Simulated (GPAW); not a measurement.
Consider Ca3GeO (Pm-3m).

```
Ge Ca O
1.0
     4.72800    0.00000    0.00000
     0.00000    4.72800    0.00000
     0.00000    0.00000    4.72800
Ge Ca O
1 3 1
Direct
  0.00000 0.00000 0.00000
  0.50000 0.00000 0.50000
  0.00000 0.50000 0.50000
  0.50000 0.50000 0.00000
  0.50000 0.50000 0.50000
```

Absorber: atom 1, with 12 Ca at 3.34 Å (cuboctahedral, site symmetry m-3m). Method: GPAW, LDA, excited-electron core hole (neutral cell), 10-atom cell with 6.7 Å between holes, 6×6×6 k points, dipole transitions, Gaussian full width 1.96 eV up to 4 eV, rising linearly to 3.5 eV at 25 eV.

Predict the near-edge structure at the Ge K edge.

Main maxima up to 26 eV above the zero (height): 4.0 eV (2.51), 6.8 eV (1.67) and 19.8 eV (1.45). A K edge sees empty p states on the absorber. 

The Ge K spectrum (energy from the lowest empty level; intensity scaled to a mean of 1 over the first 20 eV):

| E (eV) | intensity |
| --- | --- |
| -2.0 | 0.00 |
| -1.4 | 0.01 |
| -0.8 | 0.06 |
| -0.2 | 0.17 |
| 0.4 | 0.34 |
| 1.0 | 0.51 |
| 1.6 | 0.66 |
| 2.2 | 0.92 |
| 2.8 | 1.46 |
| 3.4 | 2.16 |
| 4.0 | 2.51 |
| 4.6 | 2.19 |
| 5.2 | 1.65 |
| 5.8 | 1.47 |
| 6.4 | 1.62 |
| 7.0 | 1.64 |
| 7.6 | 1.28 |
| 8.2 | 0.79 |
| 8.8 | 0.48 |
| 9.4 | 0.39 |
| 10.0 | 0.38 |
| 10.6 | 0.38 |
| 11.2 | 0.36 |
| 11.8 | 0.35 |
| 12.4 | 0.37 |
| 13.0 | 0.42 |
| 13.6 | 0.50 |
| 14.2 | 0.57 |
| 14.8 | 0.65 |
| 15.4 | 0.72 |
| 16.0 | 0.82 |
| 16.6 | 0.95 |
| 17.2 | 1.08 |
| 17.8 | 1.21 |
| 18.4 | 1.32 |
| 19.0 | 1.40 |
| 19.6 | 1.45 |
| 20.2 | 1.42 |
| 20.8 | 1.31 |
| 21.4 | 1.15 |
| 22.0 | 0.99 |
| 22.6 | 0.87 |
| 23.2 | 0.80 |
| 23.8 | 0.76 |
| 24.4 | 0.72 |
| 25.0 | 0.67 |
| 25.6 | 0.61 |
| 26.2 | 0.56 |
| 26.8 | 0.51 |
| 27.4 | 0.48 |

The script folds with a Gaussian, whereas the core hole's own line is a Lorentzian, so the onset is too steep and the first peak too high. The unit cell's mesh shows no gap over 0.35 eV. That is right for a metallic compound; for a small-gap or correlated insulator it would be the fault of the functional or of the assumed magnetic order, and the hole would be screened too well. Lifetime broadening is put in by hand, and intensities beyond about 20 eV depend on it and on the partial waves. The structure is a published determination, not relaxed.

Run times and hardware (GPAW, LDA, Ca3GeO, k-mesh 5×5×5, cutoff 500 eV), all on 4 MPI ranks of Arm Neoverse V1, shared host:

| run | atoms | spectrum's k-mesh | empty bands | core hole | wall time |
| --- | --- | --- | --- | --- | --- |
| SCF | 5 | – | – | – | 8.9 s |
| core-level spectrum | 10 | 6×6×6 | 128 | XCH | 3.5 min |

[Banner, clock and machine lines of the logs are left out without a mark of their own.]

[Logs are printed without paths, hosts, clocks, repeated set-up lines and the standing remarks that a program may print on its own settings, such as how far it seeks lower states.]

[Hosts, paths, dates, database ids (printed as entryN), source tags and the programs' standing remarks are cut or masked in the printed files.]

[Lists of maxima count a maximum above −3 eV only where it reaches 4 % of the highest in the window and stands out from its surroundings by 2 % of it (1.5 % where it reaches 55 %); shoulders and weaker maxima are passed over, and of the rest the first, up to two pre-edge ones and the few strongest are named.]
